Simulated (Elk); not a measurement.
# Does BaFeO3 carry moments in Elk?, part 3 of 3

Wanted: the moments of BaFeO3 and the energy gained by spin polarisation.

Elk 11.2.3 (patched build); PBE; all-electron APW+lo, Dirac cores, scalar-relativistic bands.

So far. Step 3 (Order 2, typed as no spin polarisation): It lies 1099 meV a seeded atom over the first start. Step 4 (An attempt with other settings): Taking so much of each cycle's output makes the cycles overshoot; a small step or a mixer with history is the cure.

The database entry behind the starting cell differs from later determinations by our own check (an axis about 1.3 % long against later determinations), so it need not match the best structure at ambient conditions.

### Step 6. Orbital moments

Level of this step: PBE; all-electron APW+lo, Dirac cores, scalar-relativistic bands with second-variational spin-orbit coupling (Elk).

Orbital moments arise only with spin–orbit coupling, and measured moments hold them.

The run goes on from the saved lowest state, with the moments along the z axis of the cell.

elk.in reads:

```
tasks
  1
  15

xctype
  20

reducebf
  0.6

epsengy
  1e-05

maxscl
  100

rgkmax
  7.0

nempty
  12

swidth
  0.003

lmaxi
  3

spinpol
  .true.

spinorb
  .true.

cmagz
  .true.

sppath
  './'

avec
  7.59669902100 0.00000000000 0.00000000000
  0.00000000000 7.59669902100 0.00000000000
  0.00000000000 0.00000000000 7.59669902100

atoms
  3
  'Ba.in'
  1
  0.0000000000 0.0000000000 0.0000000000   0.000000 0.000000 0.000000
  'Fe.in'
  1
  0.5000000000 0.5000000000 0.5000000000   0.000000 0.000000 -0.000300
  'O.in'
  3
  0.5000000000 0.5000000000 0.0000000000   0.000000 0.000000 0.000000
  0.0000000000 0.5000000000 0.5000000000   0.000000 0.000000 0.000000
  0.5000000000 0.0000000000 0.5000000000   0.000000 0.000000 0.000000

ngridk
  6 6 6
```

On the command line:

```sh
> OMP_NUM_THREADS=4 elk
```

Numbers of over 12 decimals in the logs are rounded to 6 here.

The program printed:

```text
Warning(chksvso): spin-orbit splittings by the second variation are low [figures from our tests cut]: local-orbitals by j (lorbdm 7 and 8, zora) mend levels alone

--- INFO.OUT ---
┌─────────────────────────┐
│ Elk code version 11.2.3 │
└─────────────────────────┘

All units are atomic (Hartree, Bohr, etc.)

┌──────────────────────────────────────────┐
│ Ground-state run resuming from STATE.OUT │
└──────────────────────────────────────────┘

Lattice vectors :
   7.596699021       0.000000000       0.000000000
   0.000000000       7.596699021       0.000000000
   0.000000000       0.000000000       7.596699021

Species : 1 (Ba)
 parameters loaded from : Ba.in
 name : barium
 nuclear charge    :   -56.00000000
 electronic charge :    56.00000000
 atomic mass :    250331.8071
 muffin-tin radius :    2.800000000
 number of radial points in muffin-tin :   1393
 inner part over the whole radius :   0.9950032293E-02
 number on inner part of muffin-tin    :    996
 approximate nuclear radius :   0.9171481901E-04
 number of mesh points to nuclear radius :    504
 atomic positions (lattice), magnetic fields (Cartesian) :
  1 :   0.00000000  0.00000000  0.00000000    0.00000000  0.00000000  0.00000000

Species : 2 (Fe)
 parameters loaded from : Fe.in
 name : iron
 nuclear charge    :   -26.00000000
 electronic charge :    26.00000000
 atomic mass :    101799.2075
 muffin-tin radius :    2.141914006
 number of radial points in muffin-tin :    993
 inner part over the whole radius :   0.9919286542E-02
 number on inner part of muffin-tin    :    698
 approximate nuclear radius :   0.7160107270E-04
 number of mesh points to nuclear radius :    334
 atomic positions (lattice), magnetic fields (Cartesian) :
  1 :   0.50000000  0.50000000  0.50000000    0.00000000  0.00000000  0.00000000

Species : 3 (O)
 parameters loaded from : O.in
 name : oxygen
 nuclear charge    :   -8.000000000
 electronic charge :    8.000000000
 atomic mass :    29165.12205
 muffin-tin radius :    1.606435505
 number of radial points in muffin-tin :    593
 inner part over the whole radius :   0.9821042156E-02
 number on inner part of muffin-tin    :    406
 approximate nuclear radius :   0.5115538663E-04
 number of mesh points to nuclear radius :    174
 atomic positions (lattice), magnetic fields (Cartesian) :
  1 :   0.50000000  0.50000000  0.00000000    0.00000000  0.00000000  0.00000000
  2 :   0.00000000  0.50000000  0.50000000    0.00000000  0.00000000  0.00000000
  3 :   0.50000000  0.00000000  0.50000000    0.00000000  0.00000000  0.00000000

Total number of atoms per unit cell :    5
Total muffin-tin volume :    185.2095994
 ratio of muffin-tin to unit cell volume :   0.4224630518

Spin treatment :
 spin-polarised
 spin-orbit coupling
 global magnetic field (Cartesian) :    0.000000000       0.000000000       0.000000000
 collinear magnetisation in z-direction

Number of Bravais lattice symmetries :   48
Number of crystal symmetries         :    8
Crystal has inversion symmetry
Real symmetric eigensolver will be used

k-point grid :      6     6     6
k-point offset :    0.000000000       0.000000000       0.000000000
k-point set is reduced with full crystal symmetry group
Total number of k-points :       44

Muffin-tin radius times maximum |G+k| :    7.000000000
 using average radius
Maximum |G+k| for APW functions       :    3.585617181
Maximum (1/2)|G+k|²                   :    6.428325284
Maximum |G| for potential and density :    12.00000000
Constant for pseudocharge density :    8
 order of it for each species :   15  15  15
 order of it for pair densities of each species (exact exchange by exxq0 0: 15) :   15  12   5
Radial integration step length :    1

G-vector grid sizes :     30    30    30
Number of G-vectors :    12893

Maximum angular momentum used for
 APW functions            :    8
 outer part of muffin-tin :    6
 inner part of muffin-tin :    3

Number of empty states         :     60
Total number of valence states :    176
Total number of core states    :     52

Third-order local-orbitals added for an l without core states : T
Total number of local-orbitals :     65

Exchange-correlation functional :     20     0     0
 Perdew-Burke-Ernzerhof, Phys. Rev. Lett. 77, 3865 (1996)
 gradient requirement :    1
 generalised gradient approximation (GGA)

Smearing type :    3
 Fermi-Dirac
Smearing width :   0.3000000000E-02
Effective electronic temperature (K) :    947.3250744

Mixing type :    3
 Broyden mixing, J. Phys. A: Math. Gen. 17, L317 (1984)

Potential read in from STATE.OUT

┌──────────────────────────────┐
│ Self-consistent loop started │
└──────────────────────────────┘

[... earlier loops left out ...]

┌──────────────────┐
│ Loop number : 15 │
└──────────────────┘

Energies :
 Fermi                       :     0.243911
 sum of occupied eigenvalues :     -5853.5773917018
 electron kinetic            :      10203.388627762
 core electron kinetic       :      9748.0598316648
 Coulomb                     :     -19561.554206076
 Coulomb potential           :     -15692.367057281
 nuclear-nuclear             :     -1027.0915150280
 electron-nuclear            :     -21397.065967415
 Hartree                     :      2862.6032763672
 Madelung                    :     -11715.370677435
 xc potential                :     -364.38196957244
 xc effective B-field        :    -0.216993
 external B-field            :      0.000000
 exchange                    :     -274.81529033596
 correlation                 :     -5.077993
 electron entropic           :    -0.10616655412376E-02
 total energy                :     -9638.0599235167
 (external B-field energy excluded from total)

Density of states at Fermi energy :    34.63564653
 (states/Hartree/unit cell)

Estimated indirect band gap :   0.1127212554E-01
 from k-point 4 to k-point 35
Estimated direct band gap   :   0.1545722030E-01
 at k-point 5

Charges :
 core                        :    52.00000000
 valence                     :    54.00000000
 interstitial                :    6.801824387
 muffin-tins (core leakage)
  species : 1 (Ba)
   atom 1                    :    53.75876841     (  0.5073275290E-05)
  species : 2 (Fe)
   atom 1                    :    24.15567970     ( -0.2192831197E-06)
  species : 3 (O)
   atom 1                    :    7.094529424     ( -0.1695640379E-06)
   atom 2                    :    7.094599038     ( -0.1695650447E-06)
   atom 3                    :    7.094599038     ( -0.1695650447E-06)
 total in muffin-tins        :    99.19817561
 total calculated charge     :    105.9995918
 total charge                :    106.0000000
 error                       :   0.4082102483E-03

Moments :
 interstitial                :   0.1571948210
 muffin-tins
  species : 1 (Ba)
   atom 1                    :   0.1637150864E-01
  species : 2 (Fe)
   atom 1                    :    3.159358592
  species : 3 (O)
   atom 1                    :   0.1707878065
   atom 2                    :   0.1713398924
   atom 3                    :   0.1713398924
 total in muffin-tins        :    3.689197692
 total moment                :    3.846392513

┌──────────────────────────────┐
│ Self-consistent loop stopped │
└──────────────────────────────┘

Wrote STATE.OUT
```

Elapsed: 8.1 min, on 4 threads of Arm Neoverse N1, shared host; peak memory 0.53 GiB; 32 min of CPU time.

Spin moment in the muffin-tin sphere by atom:

```csv
atom,spin moment in the muffin-tin sphere (μB)
Ba1,0.02
Fe2,3.16
O3,0.17
O4,0.17
O5,0.17
```

Read from the output:

| Item | Value |
| --- | --- |
| density of states at the Fermi level | 1.273 states/eV/cell |
| moment between the spheres | 0.1572 μB |
| magnetization | 3.846 μB |
| final state | ferromagnetic |

Orbital moment <L> in the sphere by atom:

```
atom  x (μB)  y (μB)   z (μB)    size
 Ba1  0.0000  0.0000   0.0012  0.0012
 Fe2  0.0000  0.0000   0.0221  0.0221
  O3  0.0000  0.0000  -0.0014  0.0014
  O4  0.0000  0.0000   0.0044  0.0044
  O5  0.0000  0.0000   0.0044  0.0044
```

### Step 7. Results

```yaml
lower_run: with moments
largest_site_moment: 3.16 μB
energy_gained_by_spin_polarisation: 1099 meV a seeded atom
with_spin_orbit_coupling_largest_spin_moment_and_its_orbital_moment: 3.16 and 0.0221 μB
```

In words: The crystal holds moments, up to 3.16 μB, and gains 1099 meV a seeded atom by them. The orbital moment is almost quenched. No antiferromagnetic order was tried, so the session says nothing on how the moments order. With a GGA and lmaxo under 10 this build's totals carry angular errors that reach some ten meV an atom in oxides, so smaller differences are in doubt.

[Logs and program files are shortened in this print: banners, set-up blocks, solver, clock and traceback lines can be left out without a mark of their own.]

[Logs are printed without paths, hosts, clocks, repeated set-up lines and the standing remarks that a program may print on its own settings, such as how far it seeks lower states.]

[Hosts, paths, dates, database ids (printed as entryN), source tags and the programs' standing remarks are cut or masked in the printed files.]

[Where a cell is said to come from a database of computed structures, the database is the Materials Project.]
